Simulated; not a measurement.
**AlGaN2 (P3m1): Sn_N, q = 0**

How does the lattice of AlGaN2 (P3m1) respond to Sn_N at charge 0, and which states lie at the filling edge? The model is a cell of 32 host atoms with 1 N taken out and 1 Sn put in.

Calculated with an electronic-structure code; plane-wave PAW DFT, PBEsol; relaxation and single points of a defect supercell.

### Step 1. Set-up

The cell holds 32 atoms: 8 Al, 8 Ga, 15 N and 1 Sn. Cell: a = 6.293 Å, b = 6.293 Å, c = 10.193 Å, α = 90.0°, β = 90.0°, γ = 120.0°. It derives from AlGaN2 (space group P3m1). Nearest the centre at fractional (0.500, 0.500, 0.314): Sn28 at 0.00 Å, Al25 at 1.90 Å, Ga10 at 1.93 Å, Ga26 at 1.93 Å, Ga2 at 1.93 Å, N15 at 3.07 Å, N31 at 3.07 Å, N7 at 3.07 Å.

Coordinates:

```xyz
32
Lattice="6.2932 0.0000 0.0000 -3.1466 5.4501 0.0000 0.0000 0.0000 10.1928" Properties=species:S:1:pos:R:3 pbc="T T T"
Al    0.0000    0.0000    5.0940
Ga    1.5733    0.9083    2.5340
N     1.5733    0.9083    0.5735
N     0.0000    0.0000    3.1961
Al    0.0000    0.0000   10.1904
Ga    1.5733    0.9083    7.6304
N     1.5733    0.9083    5.6699
N     0.0000    0.0000    8.2925
Al   -1.5733    2.7250    5.0940
Ga    0.0000    3.6334    2.5340
N     0.0000    3.6334    0.5735
N    -1.5733    2.7250    3.1961
Al   -1.5733    2.7250   10.1904
Ga    0.0000    3.6334    7.6304
N     0.0000    3.6334    5.6699
N    -1.5733    2.7250    8.2925
Al    3.1466    0.0000    5.0940
Ga    4.7199    0.9083    2.5340
N     4.7199    0.9083    0.5735
N     3.1466    0.0000    3.1961
Al    3.1466    0.0000   10.1904
Ga    4.7199    0.9083    7.6304
N     4.7199    0.9083    5.6699
N     3.1466    0.0000    8.2925
Al    1.5733    2.7250    5.0940
Ga    3.1466    3.6334    2.5340
N     3.1466    3.6334    0.5735
Sn    1.5733    2.7250    3.1961
Al    1.5733    2.7250   10.1904
Ga    3.1466    3.6334    7.6304
N     3.1466    3.6334    5.6699
N     1.5733    2.7250    8.2925
```

Screening for the image-charge correction: ε∞ = (5.11, 5.11, 5.28), ε0 = (9.10, 9.10, 10.27), computed on the host (DFPT, PBEsol).

The cell's shortest repeat is 6.3 Å.

The run is spin-polarised, with the moment locked to 1 μB.

### Step 2. Geometry, PBEsol

The atoms start from small random displacements, which break the site symmetry. Forces are taken on a 2×2×2 shifted mesh. The electron count is odd, so at least one spin is unpaired; this run locks the moment at 1 μB.

q0_M1.relax/input.yaml reads:

```yaml
crystal:
  lattice:
    - [3.14660603, 0.0, 0.0]
    - [-1.57330301, 2.72504075, 0.0]
    - [0.0, 0.0, 5.09640769]
  atoms:
    - { symbol: Al, position: [0.0, 0.0, 0.99952637] }
    - { symbol: Ga, position: [0.66666667, 0.33333333, 0.49720556] }
    - { symbol: "N", position: [0.66666667, 0.33333333, 0.11253639] }
    - { symbol: "N", position: [0.0, 0.0, 0.62713169] }
  supercell: [2, 2, 2]
  defects: [{ substitution: { at: 27, symbol: Sn } }]
basis:
  ecutwfc: 420
  xc_grid: 2
hamiltonian:
  xc: pbesol
  pseudopotentials: { kind: paw, paw: { folder: soft_1 }, xc_functional: pbe }
kpoints:
  mp_grid: { grid: [2, 2, 2], shift: [0.5, 0.5, 0.5] }
magnetization:
  spin_polarized: true
  initial_magnetization: 1
  spin_locking: { lock_magnetization: hard }
scf:
  occupations: { method: fixed }
  max_iter: 100
output:
  forces: true
  charged_corrections: { epsilon: [5.11, 5.11, 5.28], static_epsilon: [9.1, 9.1, 10.27] }
relax:
  f_tol: 0.01
  max_steps: 80
  random_displacement: { seed: 7562 }
checkpoint:
  write: "../q0_M1.relax.run"
  compress: false
  write_wavefunctions: true
  write_every: 100000
```

Launch:

```bash
> dft run input.yaml --threads 4 --pin off --max-ram 15073MiB --backend cpu --events-out ev --progress --plain --runs-dir out
```

Numbers of over 12 decimals in the logs are rounded to 6 here.

The program printed:

```text
[... repeated set-up lines and file paths are left out, and long positions are rounded to six places ...]
Engine: dft, x86_64-unknown-linux-gnu
Pseudopotentials: kind: paw
Pseudopotential: Al, paw, valence charge 3, recommended cutoff 420 eV (normal), soft_1/Al.paw
Pseudopotential: Ga, paw, valence charge 13, recommended cutoff 420 eV (normal), soft_1/Ga.paw
Pseudopotential: N, paw, valence charge 5, recommended cutoff 420 eV (normal), soft_1/N.paw
Pseudopotential: Sn, paw, valence charge 14, recommended cutoff 420 eV (normal), soft_1/Sn.paw
Functional definition: PBEsol
  exchange = pbesol_x
  correlation = pbesol_c
Crystal: 32 atoms, lattice volume = 349.598 Å³
Basis set: ecut = 420 eV, 6779 PW (Γ), exchange–correlation on 90×90×144 points (8 copies of the dense FFT grid, shifted against one another)
Bands: 141, of which v1, the nominal top of the filled ones, is band 109 counted from 1 (108 counted from 0)
Symmetry: 1 space group operations
k-points: 4 of 8 (time reversal used)
Non-local potential: Al, projectors of the file, l = 0: 2, l = 1: 2, l = 2: 1
Non-local potential: Ga, projectors of the file, l = 0: 2, l = 1: 2, l = 2: 3, l = 3: 1
Non-local potential: N, projectors of the file, l = 0: 2, l = 1: 2, l = 2: 1
Non-local potential: Sn, projectors of the file, l = 0: 2, l = 1: 2, l = 2: 2, l = 3: 1
PAW form: soft (Blöchl's): semilocal exchange-correlation on the pseudo side does not see the compensation charge
PAW frozen core: Al, regenerated for the run's functional, and the local potential with it (the file was generated under x = pbe(κ = 0.804, μ = 0.219515), c = pbe(β = 0.066725))
PAW frozen core: Ga, regenerated for the run's functional, and the local potential with it (the file was generated under x = pbe(κ = 0.804, μ = 0.219515), c = pbe(β = 0.066725))
PAW frozen core: N, regenerated for the run's functional, and the local potential with it (the file was generated under x = pbe(κ = 0.804, μ = 0.219515), c = pbe(β = 0.066725))
PAW frozen core: Sn, regenerated for the run's functional, and the local potential with it (the file was generated under x = pbe(κ = 0.804, μ = 0.219515), c = pbe(β = 0.066725))
PAW one-centre angular grid: Al, 110 points (default); XC on 64 Gauss nodes
PAW one-centre angular grid: Ga, 590 points (default); XC on 64 Gauss nodes
PAW one-centre angular grid: N, 110 points (default); XC on 64 Gauss nodes
PAW one-centre angular grid: Sn, 590 points (default); XC on 64 Gauss nodes
Initial density: superposition of atomic densities (chi_scale 0.1, normalization cell, long waves kept (reshape's long-wave potential 0.69 eV rms))
Starting moments: Σ|m| = 1 μB on 32 of 32 sites
Initial wavefunctions: pseudopotential atomic-orbital guess
Functional: x = pbesol(κ = 0.804, μ = 0.123457), c = pbesol(β = 0.046)
SCF iter   1: F=—  HF=-45797.258349 eV  |F-HF|=—  |Δ(HF+E_count)|=         —  Δρ=5.55e-2 (↑5.47e-2 ↓5.55e-2)  dr2=5.77e1  dr2_m=1.05e-1  M=1.000 μB ∫|m|=1.016 μB  β_m=0.30  ethr=3.10e-3  ⟨swp⟩=5.0  Hψ=3796  notcnv=0  defer=226
preconditioner: auto → Resta (q_TF=auto, 2.520 Å⁻¹)  ε∞=4.0  [insulator: Δε(μ)=0.223 eV  Ē_g=17.026 eV  n_scr=98 (ndim 8)  ℏωp=29.3 eV  f_vac=0.000  ε∞_Penn≈4.0]
spin=Collinear: Resta preconditioning applied to the charge; magnetization (m = ρ↑ − ρ↓) channel mixes plain (no charge-response kernel on spin).
SCF iter   2: F=—  HF=-45786.810698 eV  |F-HF|=—  |Δ(HF+E_count)|=    1.04e1  Δρ=3.35e-2 (↑3.24e-2 ↓3.35e-2)  dr2=1.64e1  dr2_m=6.36e-2  M=1.000 μB ∫|m|=1.039 μB  β_m=0.46  ethr=3.10e-3  ⟨swp⟩=3.0  Hψ=1826  notcnv=0  defer=235
SCF iter   3: F=—  HF=-45782.361021 eV  |F-HF|=—  |Δ(HF+E_count)|=    4.45e0  Δρ=1.39e-2 (↑1.39e-2 ↓1.38e-2)  dr2=2.82e0  dr2_m=4.34e-3  M=1.000 μB ∫|m|=1.034 μB  β_m=0.51  ethr=3.10e-3  ⟨swp⟩=3.2  Hψ=2127  notcnv=0  defer=219
SCF iter   4: F=—  HF=-45781.681340 eV  |F-HF|=—  |Δ(HF+E_count)|=   6.80e-1  Δρ=5.30e-3 (↑5.14e-3 ↓5.30e-3)  dr2=3.72e-1  dr2_m=2.17e-3  M=1.000 μB ∫|m|=1.049 μB  β_m=0.61  ethr=1.30e-3  ⟨swp⟩=2.1  Hψ=1220  notcnv=0  defer=239
SCF iter   5: F=—  HF=-45781.608498 eV  |F-HF|=—  |Δ(HF+E_count)|=   7.28e-2  Δρ=1.62e-3 (↑1.48e-3 ↓1.62e-3)  dr2=2.74e-2  dr2_m=7.91e-4  M=1.000 μB ∫|m|=1.054 μB  β_m=0.79  ethr=1.71e-4  ⟨swp⟩=3.1  Hψ=1471  notcnv=0  defer=244
SCF iter   6: F=—  HF=-45781.615260 eV  |F-HF|=—  |Δ(HF+E_count)|=   6.76e-3  Δρ=9.12e-4 (↑8.62e-4 ↓9.12e-4)  dr2=9.91e-3  dr2_m=3.07e-5  M=1.000 μB ∫|m|=1.051 μB  β_m=0.71  ethr=1.26e-5  ⟨swp⟩=2.9  Hψ=1973  notcnv=0  defer=244
SCF iter   7: F=—  HF=-45781.613337 eV  |F-HF|=—  |Δ(HF+E_count)|=   1.92e-3  Δρ=2.00e-4 (↑1.92e-4 ↓2.00e-4)  dr2=5.45e-4  dr2_m=1.35e-6  M=1.000 μB ∫|m|=1.050 μB  β_m=0.74  ethr=4.56e-6  ⟨swp⟩=2.1  Hψ=1759  notcnv=0  defer=244
SCF iter   8: F=—  HF=-45781.613324 eV  |F-HF|=—  |Δ(HF+E_count)|=   1.30e-5  Δρ=8.66e-5 (↑7.85e-5 ↓8.66e-5)  dr2=1.02e-4  dr2_m=4.85e-7  M=1.000 μB ∫|m|=1.050 μB  β_m=0.71  ethr=2.51e-7  ⟨swp⟩=2.0  Hψ=1821  notcnv=0  defer=243
SCF iter   9: F=—  HF=-45781.613327 eV  |F-HF|=—  |Δ(HF+E_count)|=   2.38e-6  Δρ=4.40e-5 (↑3.10e-5 ↓4.40e-5)  dr2=2.05e-5  dr2_m=6.23e-7  M=1.000 μB ∫|m|=1.050 μB  β_m=0.72  ethr=4.70e-8  ⟨swp⟩=2.0  Hψ=1724  notcnv=0  defer=243
SCF iter  10: F=—  HF=-45781.613328 eV  |F-HF|=—  |Δ(HF+E_count)|=   1.71e-6  Δρ=1.51e-5 (↑1.51e-5 ↓1.41e-5)  dr2=2.51e-6  dr2_m=1.79e-8  M=1.000 μB ∫|m|=1.050 μB  β_m=0.79  ethr=9.44e-9  ⟨swp⟩=2.0  Hψ=1276  notcnv=0  defer=244
SCF iter  11: F=—  HF=-45781.613329 eV  |F-HF|=—  |Δ(HF+E_count)|=   7.15e-7  Δρ=9.09e-6 (↑7.42e-6 ↓9.09e-6)  dr2=1.02e-6  dr2_m=7.57e-9  M=1.000 μB ∫|m|=1.050 μB  β_m=0.67  ethr=1.15e-9  ⟨swp⟩=3.0  Hψ=2856  notcnv=0
SCF iter  12: F=-45781.613329 eV  HF=-45781.613329 eV  |F-HF|=4.10e-8  |Δ(HF+E_count)|=   2.04e-7  Δρ=2.45e-6 (↑1.94e-6 ↓2.45e-6)  dr2=7.30e-8  dr2_m=8.11e-10  M=1.000 μB ∫|m|=1.050 μB  ethr=4.68e-10  ⟨swp⟩=3.0  Hψ=2841  notcnv=0
SCF 1 converged in 12 iterations: F = -45781.613329 eV  dr2 = 7.30e-8
  greatest PAW one-centre occupation: 0.997 electrons in one spin orbital (limit 2), on the Ga atom at site 1 (counted from 0), in its partial waves of l = 2
relax step   1: F+E_penalty+E_count = -45781.61332890 eV  Δ(F+E_penalty+E_count) = +0.000e0 eV  max|allowed force component| = 1.555e1 eV/Å  Δτ_max = 0.0000 Å  (12 SCF iters, dr2 threshold 2.50e-6 eV, accepted)
[... the SCF cycles and remarks between the steps are left out from here to the last step ...]
relax step   2: F+E_penalty+E_count = -45788.64528834 eV  Δ(F+E_penalty+E_count) = -7.032e0 eV  max|allowed force component| = 5.627e0 eV/Å  Δτ_max = 0.1948 Å  (8 SCF iters, dr2 threshold 1.00e-4 eV, accepted)
[...]
relax step   6: F+E_penalty+E_count = -45791.81598435 eV  Δ(F+E_penalty+E_count) = +5.648e-3 eV  max|allowed force component| = 5.009e-1 eV/Å  Δτ_max = 0.0782 Å  (6 SCF iters, dr2 threshold 8.27e-6 eV, rejected (line search))
relax step   7: F+E_penalty+E_count = -45791.84709654 eV  Δ(F+E_penalty+E_count) = -2.546e-2 eV  max|allowed force component| = 4.241e-2 eV/Å  Δτ_max = 0.0299 Å  (8 SCF iters, accepted)
relax step   8: F+E_penalty+E_count = -45791.84750376 eV  Δ(F+E_penalty+E_count) = -4.072e-4 eV  max|allowed force component| = 1.109e-2 eV/Å  Δτ_max = 0.0064 Å  (6 SCF iters, dr2 threshold 1.12e-7 eV, accepted)
SCF iter   1: F=—  HF=-45791.847549 eV  |F-HF|=—  |Δ(HF+E_count)|=         —  Δρ=4.18e-5 (↑3.99e-5 ↓4.18e-5)  dr2=1.66e-5  dr2_m=1.11e-7  M=1.000 μB ∫|m|=1.052 μB  β_m=0.30  ethr=6.55e-8  ⟨swp⟩=4.0  Hψ=2382  notcnv=0  defer=244
SCF iter   2: F=—  HF=-45791.847529 eV  |F-HF|=—  |Δ(HF+E_count)|=   2.09e-5  Δρ=2.80e-5 (↑2.67e-5 ↓2.80e-5)  dr2=7.00e-6  dr2_m=5.74e-8  M=1.000 μB ∫|m|=1.052 μB  β_m=0.55  ethr=7.64e-9  ⟨swp⟩=1.0  Hψ=1192  notcnv=0  defer=214
SCF iter   3: F=—  HF=-45791.847527 eV  |F-HF|=—  |Δ(HF+E_count)|=   1.94e-6  Δρ=5.53e-6 (↑5.53e-6 ↓5.53e-6)  dr2=3.19e-7  dr2_m=2.94e-9  M=1.000 μB ∫|m|=1.052 μB  β_m=0.57  ethr=3.23e-9  ⟨swp⟩=2.1  Hψ=1605  notcnv=0  defer=214
SCF iter   4: F=-45791.847527 eV  HF=-45791.847527 eV  |F-HF|=1.01e-8  |Δ(HF+E_count)|=   3.42e-8  Δρ=1.71e-6 (↑1.71e-6 ↓1.65e-6)  dr2=3.63e-8  dr2_m=1.97e-10  M=1.000 μB ∫|m|=1.052 μB  ethr=4.61e-11  ⟨swp⟩=4.0  Hψ=3267  notcnv=0
SCF 9 converged in 4 iterations: F = -45791.847527 eV  dr2 = 3.63e-8
relax step   9: F+E_penalty+E_count = -45791.84752654 eV  Δ(F+E_penalty+E_count) = -2.278e-5 eV  max|allowed force component| = 3.858e-3 eV/Å  Δτ_max = 0.0008 Å  (4 SCF iters, accepted)
NSCF: frozen V_eff on 4 k-points
the band table was solved once a step of the walk had ended and its energy, with any forces and stress, was formed, with the checks that follow a solve (5560 applications of the Hamiltonian). They found nothing against the state; [...]
SCF converged after 4 iterations
Magnetization: 1.0000 μB (109.0000 up, 108.0000 down)
Absolute magnetization: 1.0559 μB (∫|ρ↑−ρ↓|, with the PAW one-centre terms)
Spin contamination: 0.0015 ħ² per cell (⟨S²⟩ above its minimum at these occupations)
Per-site moments (μB) at R_I (Å): [(-0.000605407, 0.786409), (0.020383, 0.792196), (0.00818575, 0.774061), [... 29 left out ...]
Free energy (F): -45791.847527 eV
Harris-Foulkes:  -45791.847527 eV  (|F-HF|=1.01e-8)
Internal energy: -45791.847527 eV  (E = F + TS)
E sigma→0 (E₀):  -45791.847527 eV
Fermi energy:    11.620732 (↑ 11.847384, ↓ 11.311360) eV
--- Per-component energies (eV) ---
  E_band       = 58.161348
  E_kinetic    = 3244.887936
  E_local      = -16735.011061  (includes V_loc(G=0)·N_el)
  E_nonlocal   = 40.944014
  E_hartree    = 9699.385547
  E_xc         = -1835.472037
  E_vxc        = -1922.230448  (∫ρ·V_xc dr)
  E_paw        = -25448.963874  (= ΣΔE_a)
  E_vpaw       = -3969.213153  (= ΣTr[D̂ρ^β])
  E_aug_tail   = 0.011765  (compensation charges beyond the density's cutoff)
  E_ewald      = -14765.393084
  E_core_change = 7.763267  (= ΣΔE_core)
  E_smearing   = -0.000000  (= −TS)
  E_closure    = -0.000000  (closes the sum)
  Σ components = -45791.847527   (vs F -45791.847527, Δ=0.00e0)
--- Forces (eV/Å), atoms counted from 1 ---
  atom   1  Al    -0.00202572    -0.00018545     0.00103716
  atom   2  Ga     0.00050581    -0.00117149     0.00203910
  atom   3  N      0.00000993    -0.00248259    -0.00230850
  atom   4  N     -0.00051733     0.00125766    -0.00169011
  atom   5  Al     0.00179571    -0.00041852    -0.00206595
  atom   6  Ga    -0.00063508    -0.00132723     0.00245302
  atom   7  N      0.00003770     0.00164378    -0.00191994
  atom   8  N      0.00092814    -0.00039529     0.00258831
  atom   9  Al    -0.00032969    -0.00141775    -0.00031499
  atom  10  Ga    -0.00199218     0.00027945     0.00206063
  atom  11  N     -0.00164757     0.00118999    -0.00273528
  atom  12  N     -0.00007622     0.00054832    -0.00011764
  atom  13  Al     0.00096236     0.00206025    -0.00084986
  atom  14  Ga    -0.00062793     0.00039082     0.00385872
  atom  15  N      0.00091373    -0.00020321    -0.00172249
  atom  16  N      0.00029735     0.00019845     0.00098666
  atom  17  Al     0.00146867    -0.00001087    -0.00104563
  atom  18  Ga     0.00122978    -0.00109259     0.00260222
  atom  19  N      0.00020605    -0.00029041    -0.00136565
  atom  20  N     -0.00041663     0.00068209     0.00012910
  atom  21  Al    -0.00206647    -0.00182819    -0.00120380
  atom  22  Ga     0.00023546    -0.00007883     0.00011813
  atom  23  N      0.00050994    -0.00026784    -0.00094338
  atom  24  N     -0.00017672    -0.00050186     0.00176790
  atom  25  Al     0.00060800    -0.00037507     0.00013108
  atom  26  Ga     0.00193077    -0.00001031     0.00130894
  atom  27  N      0.00156425     0.00113099    -0.00212276
  atom  28  Sn    -0.00072114     0.00139331     0.00040217
  atom  29  Al    -0.00032778     0.00015585    -0.00194826
  atom  30  Ga     0.00050024     0.00093585     0.00187822
  atom  31  N     -0.00156324    -0.00036545    -0.00176788
  atom  32  N     -0.00060646     0.00044403     0.00078661
  max |Σ_I F_I| component: 1.12e-4 eV/Å
--- Band table (eV; the first three rows and the last of 8) ---
  k-point 0 ↑: bands = ["-9.3632", "-9.3617", "-9.2453", "-9.2119", [... 133 left out ...] "18.1258", "18.3152", "18.5516", "18.7013"]
  k-point 1 ↑: bands = ["-9.3632", "-9.3617", "-9.2453", "-9.2119", [... 133 left out ...] "18.1257", "18.3152", "18.5515", "18.7013"]
  [... further k-points left out ...]
--- Relaxed structure (9 steps of the walk, 8 accepted, 0 SCFs on fresh bases) ---
  F+E_penalty+E_count = -45791.84752654 eV   max|allowed force component| = 3.858e-3 eV/Å
  atoms:
    - { symbol: Al, position: [0.004082, -0.002149, 0.500194] }
    - { symbol: Ga, position: [0.318577, 0.135251, 0.226673] }
    - { symbol: N, position: [0.330953, 0.159640, 0.038710] }
    - { symbol: N, position: [0.002921, -0.001126, 0.311148] }
    - { symbol: Al, position: [-0.003005, 0.004874, 0.994546] }
    - { symbol: Ga, position: [0.326108, 0.149528, 0.759386] }
    - { symbol: N, position: [0.326422, 0.151711, 0.572698] }
    - { symbol: N, position: [-0.005030, 0.006930, 0.814451] }
    - { symbol: Al, position: [0.004030, 0.506692, 0.499569] }
    - { symbol: Ga, position: [0.319016, 0.682878, 0.227477] }
    - { symbol: N, position: [0.331365, 0.670533, 0.039235] }
    - { symbol: N, position: [0.003931, 0.505770, 0.311004] }
    - { symbol: Al, position: [-0.002625, 0.491683, 0.994733] }
    - { symbol: Ga, position: [0.326072, 0.675840, 0.759384] }
    - { symbol: N, position: [0.326422, 0.675499, 0.572783] }
    - { symbol: N, position: [-0.004775, 0.487638, 0.814566] }
    - { symbol: Al, position: [0.495226, -0.002098, 0.499581] }
    - { symbol: Ga, position: [0.833660, 0.168231, 0.252302] }
    - { symbol: N, position: [0.834678, 0.167224, 0.059526] }
    - { symbol: N, position: [0.496116, -0.002065, 0.311011] }
    - { symbol: Al, position: [0.510228, 0.004521, 0.994727] }
    - { symbol: Ga, position: [0.834752, 0.167168, 0.738465] }
    - { symbol: N, position: [0.834361, 0.167561, 0.548861] }
    - { symbol: N, position: [0.514279, 0.006690, 0.814560] }
    - { symbol: Al, position: [0.501040, 0.500891, 0.575903] }
    - { symbol: Ga, position: [0.866492, 0.683216, 0.226696] }
    - { symbol: N, position: [0.842236, 0.670929, 0.038721] }
    - { symbol: Sn, position: [0.502037, 0.499663, 0.345670] }
    - { symbol: Al, position: [0.501639, 0.500247, 0.996521] }
    - { symbol: Ga, position: [0.852388, 0.675802, 0.759380] }
    - { symbol: N, position: [0.850206, 0.675490, 0.572687] }
    - { symbol: N, position: [0.501550, 0.500361, 0.803039] }
```

Elapsed: 68 s, on 4 threads of Intel Xeon Platinum 8375C at 2.90GHz (Ice Lake), shared host; peak memory 1.5 GiB.

Step by step:

```csv
step,energy less that of the first step (eV),largest force component (eV/Å)
1,0.0000,15.5480
2,-7.0320,5.6272
3,-9.4857,1.8732
4,-10.1683,0.3742
5,-10.2083,0.3638
6,-10.2027,0.5009
7,-10.2338,0.0424
8,-10.2342,0.0111
9,-10.2342,0.0039
```

Relaxation step 6 was tried and not accepted.

The atoms that moved most (Å, from the sites as typed, ahead of the random displacement, the mean shift of all atoms taken out):

```csv
atom,dx,dy,dz,length
Al25,-0.003,0.002,0.767,0.767
Sn28,0.007,-0.005,0.318,0.318
Ga2,0.000,-0.174,-0.233,0.291
Ga26,0.150,0.087,-0.232,0.290
Ga10,-0.148,0.085,-0.224,0.282
N3,0.001,-0.041,-0.188,0.193
N27,0.036,0.020,-0.188,0.192
N11,-0.031,0.018,-0.183,0.186
```

The relaxed structure:

```xyz
32
Lattice="6.2932 0.0000 0.0000 -3.1466 5.4501 0.0000 0.0000 0.0000 10.1928" Properties=species:S:1:pos:R:3 pbc="T T T"
Al    0.0324   -0.0117    5.0984
Ga    1.5793    0.7371    2.3104
N     1.5804    0.8701    0.3946
N     0.0219   -0.0061    3.1715
Al   -0.0342    0.0266   10.1372
Ga    1.5818    0.8149    7.7403
N     1.5769    0.8268    5.8374
N    -0.0535    0.0378    8.3016
Al   -1.5690    2.7615    5.0920
Ga   -0.1411    3.7217    2.3186
N    -0.0246    3.6545    0.3999
N    -1.5667    2.7565    3.1700
Al   -1.5636    2.6797   10.1391
Ga   -0.0746    3.6834    7.7403
N    -0.0713    3.6815    5.8383
N    -1.5645    2.6577    8.3027
Al    3.1232   -0.0114    5.0921
Ga    4.7170    0.9169    2.5717
N     4.7266    0.9114    0.6067
N     3.1287   -0.0113    3.1701
Al    3.1967    0.0246   10.1391
Ga    4.7273    0.9111    7.5270
N     4.7236    0.9132    5.5944
N     3.2154    0.0365    8.3027
Al    1.5770    2.7299    5.8701
Ga    3.3032    3.7236    2.3107
N     3.1892    3.6566    0.3947
Sn    1.5872    2.7232    3.5233
Al    1.5828    2.7264   10.1574
Ga    3.2378    3.6832    7.7402
N     3.2250    3.6815    5.8373
N     1.5819    2.7270    8.1852
```

The largest force component ends at 0.0039 eV/Å, within the tolerance of 0.01 eV/Å. The energy fell by 10.23 eV, counted from the randomly displaced start.

Neighbours of Sn28 at the end:

```csv
atom,distance (Å)
Ga2,2.327
Ga26,2.327
Ga10,2.331
Al25,2.347
N7,2.992
N31,2.993
N15,3.005
N20,3.159
N12,3.159
N4,3.166
```

(Part 1 of 2 ends here.)

[Logs are printed without paths, hosts, clocks, repeated set-up lines and the standing remarks that a program may print on its own settings, such as how far it seeks lower states.]

[Hosts, paths, dates, database ids (printed as entryN), source tags and the programs' standing remarks are cut or masked in the printed files.]

[A defect's name tells the site on which it was built; relaxed atoms can leave that site.]

[For some hosts the program warned that the k-mesh of the response run may be too coarse for force constants and the static dielectric constant; such warnings are not shown here.]
